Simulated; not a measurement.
# Collinear magnetic orders of GdSi2Rh2

A self-consistent run ends on one state, which hangs on the start. Several orders of GdSi2Rh2 are therefore started and their energies compared.

Main program and level: unnamed code; LDA with U = 6 eV on Gd f; plane-wave spin-polarised DFT, collinear, default PAW files, self-consistent single point.

**1. Starting point**

It takes space group I4/mmm (No. 139, tetragonal). The conventional cell has a = 4.054 Å, b = 4.054 Å, c = 10.013 Å, α = 90.00°, β = 90.00°, γ = 90.00°. Gd has 10 Si at 3.12 to 3.77 Å and 8 Rh at 3.22 Å nearest. Nearest to Si lie 4 Rh at 2.39 Å and 1 Si at 2.47 Å and 5 Gd at 3.12 to 3.77 Å. Nearest to Rh lie 4 Si at 2.39 Å and 4 Rh at 2.87 Å and 4 Gd at 3.22 Å. Farther neighbours are not listed.

**2. Run 1 (ferro +)**

The first start has every moment pointing the same way.

Input file input.yaml:

```yaml
crystal:
  lattice:
    - [-2.02712119, 2.02712119, 5.00636848]
    - [2.02712119, -2.02712119, 5.00636848]
    - [2.02712119, 2.02712119, -5.00636848]
  atoms:
    - { symbol: Gd, position: [0.0, 0.0, 0.0], spin: 7.0 }
    - { symbol: Si, position: [0.62313372, 0.62313372, 0.0] }
    - { symbol: Si, position: [0.37686628, 0.37686628, 0.0] }
    - { symbol: Rh, position: [0.75, 0.25, 0.5] }
    - { symbol: Rh, position: [0.25, 0.75, 0.5] }
magnetization:
  spin_polarized: true
kpoints:
  mp_grid: { grid: [14, 14, 14] }
hamiltonian:
  xc: lda
  hubbard: { sites: [{ species: Gd, l: f, u_eff: 6.0 }] }
scf:
  occupations: { method: fermi_dirac, width: 0.05 }
checkpoint:
  write: ground.run
  compress: false
  write_wavefunctions: false
  write_every: 100000
```

Command:

```
dft run input.yaml --threads 4 --pin off --max-ram 8192MiB --backend cpu --events-out ev --progress --plain --runs-dir out
```

Then come: order 2, typed as antiferro q=(0,0,1/2) +−; order 3, typed as antiferro q=(1/2,1/2,1/2) +−; start 4: antiferro q=(0,1/2,0) +−; energies of the orders. Settings of the main run: cutoff 420 eV, 14×14×14 k-mesh, Fermi-Dirac occupations, smearing width 0.05 eV.

Before running: what should come out for the largest site moment in that state?

Of the runs that finished, the antiferromagnetic state from the start «antiferro q=(1/2,1/2,1/2) +−» lies lowest, with moments up to 7.11 μB, 4.5 meV a magnetic atom below the next, another antiferromagnetic state. The moments on Gd change by no more than 1 % between the orders, so they keep their size.

* lowest state found: antiferromagnetic (started as antiferro q=(1/2,1/2,1/2) +−)
* largest site moment in that state: 7.11 μB
* net moment a cell in that state: 0 μB
* next state: antiferromagnetic, 4.54 meV a magnetic atom higher

Measured cost of this study's runs, whether or not they are used above (SCF, LDA+U, spin-polarised, GdSi2Rh2, cutoff 420 eV), all on 4 threads of Arm Neoverse N1, shared host:

| atoms | k-mesh | wall time |
| --- | --- | --- |
| 5 | 14×14×14 | 66 s |
| 10 | 14×14×7 | 3.6 min |
| 10 | 7×14×14 | 2.1 min |
| 10 | 14×7×14 | 5.5 min |

[Logs and program files are shortened in this print: banners, set-up blocks, solver, clock and traceback lines can be left out without a mark of their own.]

[Logs are printed without paths, hosts, clocks, repeated set-up lines and the standing remarks that a program may print on its own settings, such as how far it seeks lower states.]

[Hosts, paths, dates, database ids (printed as entryN), source tags and the programs' standing remarks are cut or masked in the printed files.]

[Where a cell is said to come from a database of computed structures, the database is the Materials Project.]
